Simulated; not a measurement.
**Co_Mg in MgF2 (P4_2/mnm), charge −1**

Aim: the structure, spin and electronic states of Co_Mg in MgF2 (P4_2/mnm) with charge −1. The model is a cell of 72 host atoms with 1 Mg taken out and 1 Co put in.

Calculated with an electronic-structure code; plane-wave PAW DFT, PBEsol; relaxation and single points of a defect supercell at fixed charge in a uniform background.

### 1. The structure

The cell holds 72 atoms: 23 Mg, 48 F and 1 Co. Its edges and angles: a = 9.279 Å, b = 9.279 Å, c = 9.191 Å, α = 90.0°, β = 90.0°, γ = 90.0°. It derives from MgF2 (space group P4_2/mnm). Nearest the centre at fractional (0.500, 0.500, 0.667): Co68 at 0.00 Å, F15 at 1.99 Å, F71 at 1.99 Å, F28 at 2.00 Å, F54 at 2.00 Å, F34 at 2.00 Å, F48 at 2.00 Å, Mg62 at 3.06 Å. The cell carries charge −1.

Screening for the image-charge correction: ε∞ = (2.03, 2.03, 2.06), ε0 = (5.73, 5.73, 4.84), from a response run on this crystal (DFPT, PBEsol) at that run's own cell.

The cell's shortest repeat is 9.2 Å.

The run is spin-polarised, with the moment locked to 2 μB.

### 2. Relaxing the atoms, PBEsol

Each atom starts 0.05 Å or so off its site in a random direction: a symmetric start keeps its symmetry, and would miss off-centre moves and Jahn–Teller distortions. Forces are taken at one point at (¼, ¼, ¼). The cell holds 1 electron more than the neutral one, with a uniform background that keeps it neutral on the whole. The moment is locked at 2 μB to get this spin state; other moments, where tried, are runs of their own.

The input, qm1_M2.relax/input.yaml:

```yaml
crystal:
  lattice:
    - [9.27873723, 0.0, 0.0]
    - [0.0, 9.27873723, 0.0]
    - [0.0, 0.0, 9.19092355]
  atoms:
    - { symbol: Mg, position: [0.25, 0.25, 0.16666667] }
    - { symbol: Mg, position: [0.0, 0.0, 0.0] }
    - { symbol: F, position: [0.34826869, 0.34826869, 0.0] }
    - { symbol: F, position: [0.40173131, 0.09826869, 0.16666667] }
    - { symbol: F, position: [0.15173131, 0.15173131, 0.0] }
    - { symbol: F, position: [0.09826869, 0.40173131, 0.16666667] }
    - { symbol: Mg, position: [0.25, 0.25, 0.5] }
    - { symbol: Mg, position: [0.0, 0.0, 0.33333333] }
    - { symbol: F, position: [0.34826869, 0.34826869, 0.33333333] }
    - { symbol: F, position: [0.40173131, 0.09826869, 0.5] }
    - { symbol: F, position: [0.15173131, 0.15173131, 0.33333333] }
    - { symbol: F, position: [0.09826869, 0.40173131, 0.5] }
    - { symbol: Mg, position: [0.25, 0.25, 0.83333333] }
    - { symbol: Mg, position: [0.0, 0.0, 0.66666667] }
    - { symbol: F, position: [0.34826869, 0.34826869, 0.66666667] }
    - { symbol: F, position: [0.40173131, 0.09826869, 0.83333333] }
    - { symbol: F, position: [0.15173131, 0.15173131, 0.66666667] }
    - { symbol: F, position: [0.09826869, 0.40173131, 0.83333333] }
    - { symbol: Mg, position: [0.25, 0.75, 0.16666667] }
    - { symbol: Mg, position: [0.0, 0.5, 0.0] }
    - { symbol: F, position: [0.34826869, 0.84826869, 0.0] }
    - { symbol: F, position: [0.40173131, 0.59826869, 0.16666667] }
    - { symbol: F, position: [0.15173131, 0.65173131, 0.0] }
    - { symbol: F, position: [0.09826869, 0.90173131, 0.16666667] }
    - { symbol: Mg, position: [0.25, 0.75, 0.5] }
    - { symbol: Mg, position: [0.0, 0.5, 0.33333333] }
    - { symbol: F, position: [0.34826869, 0.84826869, 0.33333333] }
    - { symbol: F, position: [0.40173131, 0.59826869, 0.5] }
    - { symbol: F, position: [0.15173131, 0.65173131, 0.33333333] }
    - { symbol: F, position: [0.09826869, 0.90173131, 0.5] }
    - { symbol: Mg, position: [0.25, 0.75, 0.83333333] }
    - { symbol: Mg, position: [0.0, 0.5, 0.66666667] }
    - { symbol: F, position: [0.34826869, 0.84826869, 0.66666667] }
    - { symbol: F, position: [0.40173131, 0.59826869, 0.83333333] }
    - { symbol: F, position: [0.15173131, 0.65173131, 0.66666667] }
    - { symbol: F, position: [0.09826869, 0.90173131, 0.83333333] }
    - { symbol: Mg, position: [0.75, 0.25, 0.16666667] }
    - { symbol: Mg, position: [0.5, 0.0, 0.0] }
    - { symbol: F, position: [0.84826869, 0.34826869, 0.0] }
    - { symbol: F, position: [0.90173131, 0.09826869, 0.16666667] }
    - { symbol: F, position: [0.65173131, 0.15173131, 0.0] }
    - { symbol: F, position: [0.59826869, 0.40173131, 0.16666667] }
    - { symbol: Mg, position: [0.75, 0.25, 0.5] }
    - { symbol: Mg, position: [0.5, 0.0, 0.33333333] }
    - { symbol: F, position: [0.84826869, 0.34826869, 0.33333333] }
    - { symbol: F, position: [0.90173131, 0.09826869, 0.5] }
    - { symbol: F, position: [0.65173131, 0.15173131, 0.33333333] }
    - { symbol: F, position: [0.59826869, 0.40173131, 0.5] }
    - { symbol: Mg, position: [0.75, 0.25, 0.83333333] }
    - { symbol: Mg, position: [0.5, 0.0, 0.66666667] }
    - { symbol: F, position: [0.84826869, 0.34826869, 0.66666667] }
    - { symbol: F, position: [0.90173131, 0.09826869, 0.83333333] }
    - { symbol: F, position: [0.65173131, 0.15173131, 0.66666667] }
    - { symbol: F, position: [0.59826869, 0.40173131, 0.83333333] }
    - { symbol: Mg, position: [0.75, 0.75, 0.16666667] }
    - { symbol: Mg, position: [0.5, 0.5, 0.0] }
    - { symbol: F, position: [0.84826869, 0.84826869, 0.0] }
    - { symbol: F, position: [0.90173131, 0.59826869, 0.16666667] }
    - { symbol: F, position: [0.65173131, 0.65173131, 0.0] }
    - { symbol: F, position: [0.59826869, 0.90173131, 0.16666667] }
    - { symbol: Mg, position: [0.75, 0.75, 0.5] }
    - { symbol: Mg, position: [0.5, 0.5, 0.33333333] }
    - { symbol: F, position: [0.84826869, 0.84826869, 0.33333333] }
    - { symbol: F, position: [0.90173131, 0.59826869, 0.5] }
    - { symbol: F, position: [0.65173131, 0.65173131, 0.33333333] }
    - { symbol: F, position: [0.59826869, 0.90173131, 0.5] }
    - { symbol: Mg, position: [0.75, 0.75, 0.83333333] }
    - { symbol: Co, position: [0.5, 0.5, 0.66666667], spin: 2.0 }
    - { symbol: F, position: [0.84826869, 0.84826869, 0.66666667] }
    - { symbol: F, position: [0.90173131, 0.59826869, 0.83333333] }
    - { symbol: F, position: [0.65173131, 0.65173131, 0.66666667] }
    - { symbol: F, position: [0.59826869, 0.90173131, 0.83333333] }
  host:
    repeats: [2, 2, 3]
    atoms:
      - { symbol: Mg, position: [0.5, 0.5, 0.5] }
      - { symbol: Mg, position: [0.0, 0.0, 0.0] }
      - { symbol: F, position: [0.69653738, 0.69653738, 0.0] }
      - { symbol: F, position: [0.80346262, 0.19653738, 0.5] }
      - { symbol: F, position: [0.30346262, 0.30346262, 0.0] }
      - { symbol: F, position: [0.19653738, 0.80346262, 0.5] }
total_charge: -1
basis:
  ecutwfc: 420
  xc_grid: 2
hamiltonian:
  xc: pbesol
  pseudopotentials: { kind: paw, paw: { folder: soft_1 }, xc_functional: pbe }
kpoints:
  mp_grid: { grid: [1, 1, 1], shift: [0.25, 0.25, 0.25] }
magnetization:
  spin_polarized: true
  initial_magnetization: 2
  spin_locking: { lock_magnetization: hard }
scf:
  occupations: { method: fixed }
  max_iter: 100
output:
  forces: true
  charged_corrections:
    epsilon: [2.03, 2.03, 2.06]
    static_epsilon: [5.73, 5.73, 4.84]
    defect_position: [0.5, 0.5, 0.666667]
relax:
  f_tol: 0.02
  max_steps: 80
  random_displacement: { amplitude: 0.05, seed: 8830 }
checkpoint:
  write: "../qm1_M2.relax.run"
  compress: false
  write_wavefunctions: true
  write_every: 100000
```

Run with:

```bash
$ dft run input.yaml --threads 4 --pin off --max-ram 15073MiB --backend cpu --events-out ev --progress --plain --runs-dir out
```

Numbers of over 12 decimals in the logs are rounded to 6 here.

The program printed:

```text
[... repeated set-up lines and file paths are left out, and long positions are rounded to six places ...]
Engine: dft, x86_64-unknown-linux-gnu
Pseudopotentials: kind: paw
Pseudopotential: Mg, paw, valence charge 10, recommended cutoff 420 eV (normal), soft_1/Mg.paw
Pseudopotential: F, paw, valence charge 7, recommended cutoff 420 eV (normal), soft_1/F.paw
Pseudopotential: Co, paw, valence charge 17, recommended cutoff 420 eV (normal), soft_1/Co.paw
Functional definition: PBEsol
  exchange = pbesol_x
  correlation = pbesol_c
Crystal: 72 atoms, lattice volume = 791.292 Å³
Basis set: ecut = 420 eV, 15483 PW (Γ), exchange–correlation on 128×128×128 points (8 copies of the dense FFT grid, shifted against one another)
Bands: 365, of which v1, the nominal top of the filled ones, is band 292 counted from 1 (291 counted from 0)
Symmetry: 1 space group operations
k-points: 1
Non-local potential: Mg, projectors of the file, l = 0: 3, l = 1: 2, l = 2: 1
Non-local potential: F, projectors of the file, l = 0: 2, l = 1: 2, l = 2: 1
Non-local potential: Co, projectors of the file, l = 0: 3, l = 1: 2, l = 2: 3, l = 3: 1
PAW form: soft (Blöchl's): semilocal exchange-correlation on the pseudo side does not see the compensation charge
PAW frozen core: Mg, regenerated for the run's functional, and the local potential with it (the file was generated under x = pbe(κ = 0.804, μ = 0.219515), c = pbe(β = 0.066725))
PAW frozen core: F, regenerated for the run's functional, and the local potential with it (the file was generated under x = pbe(κ = 0.804, μ = 0.219515), c = pbe(β = 0.066725))
PAW frozen core: Co, regenerated for the run's functional, and the local potential with it (the file was generated under x = pbe(κ = 0.804, μ = 0.219515), c = pbe(β = 0.066725))
PAW one-centre angular grid: Mg, 110 points (default); XC on 64 Gauss nodes
PAW one-centre angular grid: F, 110 points (default); XC on 64 Gauss nodes
PAW one-centre angular grid: Co, 590 points (default); XC on 64 Gauss nodes
Initial density: superposition of atomic densities (chi_scale 0.1, normalization cell, long waves kept (reshape's long-wave potential 0.24 eV rms))
Starting moments: Σ|m| = 2 μB on 1 of 72 sites
Initial wavefunctions: pseudopotential atomic-orbital guess
Functional: x = pbesol(κ = 0.804, μ = 0.123457), c = pbesol(β = 0.046)
SCF iter   1: F=—  HF=-87655.421251 eV  |F-HF|=—  |Δ(HF+E_count)|=         —  Δρ=1.26e-1 (↑7.44e-2 ↓1.26e-1)  dr2=2.71e2  dr2_m=7.71e0  M=2.000 μB ∫|m|=2.095 μB  β_m=0.30  ethr=3.10e-3  ⟨swp⟩=5.0  Hψ=2162  notcnv=0  defer=140
preconditioner: auto → Resta (q_TF=auto, 2.594 Å⁻¹)  ε∞=3.1  [insulator: Δε(μ)=0.079 eV  Ē_g=18.117 eV  n_scr=250 (ndim 8)  ℏωp=26.1 eV  f_vac=0.005  ε∞_Penn≈3.1]
spin=Collinear: Resta preconditioning applied to the charge; magnetization (m = ρ↑ − ρ↓) channel mixes plain (no charge-response kernel on spin).
[...]
SCF iter   8: F=—  HF=-87596.634330 eV  |F-HF|=—  |Δ(HF+E_count)|=   4.78e-1  Δρ=1.00e-2 (↑4.43e-3 ↓1.00e-2)  dr2=2.23e0  dr2_m=6.81e-2  M=2.000 μB ∫|m|=2.105 μB  β_m=0.59  ethr=6.94e-4  ⟨swp⟩=2.5  Hψ=704  notcnv=0  defer=140
SCF iter   9: F=—  HF=-87596.366761 eV  |F-HF|=—  |Δ(HF+E_count)|=   2.68e-1  Δρ=2.57e-2 (↑2.42e-3 ↓2.57e-2)  dr2=4.58e0  dr2_m=1.39e0  M=2.000 μB ∫|m|=3.891 μB  β_m=0.62  ethr=3.81e-4  ⟨swp⟩=2.5  Hψ=804  notcnv=0  defer=135  recentre
SCF iter  10: F=—  HF=-87596.382288 eV  |F-HF|=—  |Δ(HF+E_count)|=   1.55e-2  Δρ=7.74e-3 (↑3.08e-3 ↓7.74e-3)  dr2=1.27e0  dr2_m=4.63e-2  M=2.000 μB ∫|m|=2.114 μB  β_m=0.44  ethr=3.81e-4  ⟨swp⟩=1.0  Hψ=782  notcnv=0  defer=137
[...]
SCF iter  91: F=-87596.289783 eV  HF=-87596.326582 eV  |F-HF|=3.68e-2  |Δ(HF+E_count)|=   7.23e-4  Δρ=2.30e-3 (↑2.22e-4 ↓2.30e-3)  dr2=4.48e-2  dr2_m=9.09e-3  M=2.000 μB ∫|m|=2.854 μB  β_m=0.02  ethr=2.27e-7  ⟨swp⟩=2.0  Hψ=1183  notcnv=0  defer=140  recentre
SCF iter  92: F=-87596.173189 eV  HF=-87596.326767 eV  |F-HF|=1.54e-1  |Δ(HF+E_count)|=   1.85e-4  Δρ=4.24e-3 (↑1.52e-4 ↓4.24e-3)  dr2=1.75e-1  dr2_m=3.16e-2  M=2.000 μB ∫|m|=2.496 μB  β_m=0.01  ethr=2.27e-7  ⟨swp⟩=2.0  Hψ=1183  notcnv=0  defer=135  recentre
SCF iter  93: F=-87596.184132 eV  HF=-87596.326670 eV  |F-HF|=1.43e-1  |Δ(HF+E_count)|=   9.76e-5  Δρ=4.34e-3 (↑1.88e-4 ↓4.34e-3)  dr2=1.66e-1  dr2_m=3.35e-2  M=2.000 μB ∫|m|=2.972 μB  β_m=0.00  ethr=2.27e-7  ⟨swp⟩=2.0  Hψ=1183  notcnv=0  defer=139  recentre
SCF iter  94: F=-87596.326550 eV  HF=-87596.326487 eV  |F-HF|=6.36e-5  |Δ(HF+E_count)|=   1.83e-4  Δρ=7.11e-4 (↑1.57e-4 ↓7.11e-4)  dr2=1.82e-3  dr2_m=8.84e-4  M=2.000 μB ∫|m|=2.745 μB  β_m=0.02  ethr=2.27e-7  ⟨swp⟩=2.0  Hψ=606  notcnv=0  defer=138
SCF iter  95: F=-87596.309282 eV  HF=-87596.326734 eV  |F-HF|=1.75e-2  |Δ(HF+E_count)|=   2.47e-4  Δρ=1.52e-3 (↑1.43e-4 ↓1.52e-3)  dr2=2.09e-2  dr2_m=4.10e-3  M=2.000 μB ∫|m|=2.652 μB  β_m=0.01  ethr=2.27e-7  ⟨swp⟩=2.0  Hψ=610  notcnv=0  defer=137  recentre
SCF iter  96: F=-87596.326956 eV  HF=-87596.326654 eV  |F-HF|=3.02e-4  |Δ(HF+E_count)|=   7.97e-5  Δρ=6.93e-4 (↑1.55e-4 ↓6.93e-4)  dr2=1.46e-3  dr2_m=8.37e-4  M=2.000 μB ∫|m|=2.738 μB  β_m=0.12  ethr=2.27e-7  ⟨swp⟩=2.0  Hψ=605  notcnv=0  defer=138
SCF iter  97: F=-87596.119677 eV  HF=-87596.327229 eV  |F-HF|=2.08e-1  |Δ(HF+E_count)|=   5.75e-4  Δρ=5.19e-3 (↑1.22e-4 ↓5.19e-3)  dr2=2.42e-1  dr2_m=4.91e-2  M=2.000 μB ∫|m|=3.025 μB  β_m=0.15  ethr=2.27e-7  ⟨swp⟩=2.0  Hψ=1158  notcnv=0  defer=136  recentre
SCF iter  98: F=-87596.168850 eV  HF=-87596.327166 eV  |F-HF|=1.58e-1  |Δ(HF+E_count)|=   6.32e-5  Δρ=4.56e-3 (↑1.16e-4 ↓4.56e-3)  dr2=1.85e-1  dr2_m=3.82e-2  M=2.000 μB ∫|m|=2.989 μB  β_m=0.15  ethr=2.27e-7  ⟨swp⟩=1.0  Hψ=1338  notcnv=0  recentre
SCF iter  99: F=-87596.280402 eV  HF=-87596.326972 eV  |F-HF|=4.66e-2  |Δ(HF+E_count)|=   1.94e-4  Δρ=2.58e-3 (↑1.42e-4 ↓2.58e-3)  dr2=5.63e-2  dr2_m=1.20e-2  M=2.000 μB ∫|m|=2.872 μB  β_m=0.02  ethr=2.27e-7  ⟨swp⟩=1.0  Hψ=1344  notcnv=0  recentre
SCF iter 100: F=-87596.326591 eV  HF=-87596.326746 eV  |F-HF|=1.55e-4  |Δ(HF+E_count)|=   2.26e-4  Δρ=7.29e-4 (↑1.59e-4 ↓7.29e-4)  dr2=2.10e-3  dr2_m=9.12e-4  M=2.000 μB ∫|m|=2.749 μB  β_m=0.13  ethr=2.27e-7  ⟨swp⟩=1.0  Hψ=1341  notcnv=0
Error: did not converge after 100 iterations: onsite_residual = 2.66e-3 (threshold 1.00e-5), under the density mixer `msr1`, which `scf.mixing.algorithm: auto` chose by the deck's other keys (a typed `msr1` with `scf.mixing.negative_modes: turned` turns such [...]
```

Elapsed: 2 min, on 4 threads of Intel Xeon 6975P-C (Granite Rapids), shared host; peak memory 2.7 GiB.

The column dr2 measures how far the density is from self-consistency, as an energy; F and HF (Harris–Foulkes) agree once it is small.

Residual by cycle:

cycle, log10 residual and a bar from the least value:
```
        1        2.4 ##############################
       10        0.1 ################
       19        0.6 ###################
       28        0.6 ####################
       37        0.6 ###################
       46        0.1 ################
       55        0.0 ################
       64        0.5 ###################
       73        0.4 ##################
       82       -0.4 #############
       91       -1.3 ########
      100       -2.7
```

The run stopped without converging, so none of its numbers is a property of the system.

After 100 cycles the residual stands at 0.0021, against 0.25 at cycle 51 and a least value of 0.0013. The cap of 100 cycles in the input ended the loop.

The program's message: “Error: did not converge after 100 iterations: onsite_residual = 2.66e-3 (threshold 1.00e-5), under the density mixer `msr1`, which `scf.mixing.algorithm: auto` chose by the deck's other keys (a typed …”

(Part 1 of 3 ends here.)

[Logs are printed without paths, hosts, clocks, repeated set-up lines and the standing remarks that a program may print on its own settings, such as how far it seeks lower states.]

[Hosts, paths, dates, database ids (printed as entryN), source tags and the programs' standing remarks are cut or masked in the printed files.]

[A defect's name tells the site on which it was built; relaxed atoms can leave that site.]

[For some hosts the program warned that the k-mesh of the response run may be too coarse for force constants and the static dielectric constant; such warnings are not shown here.]
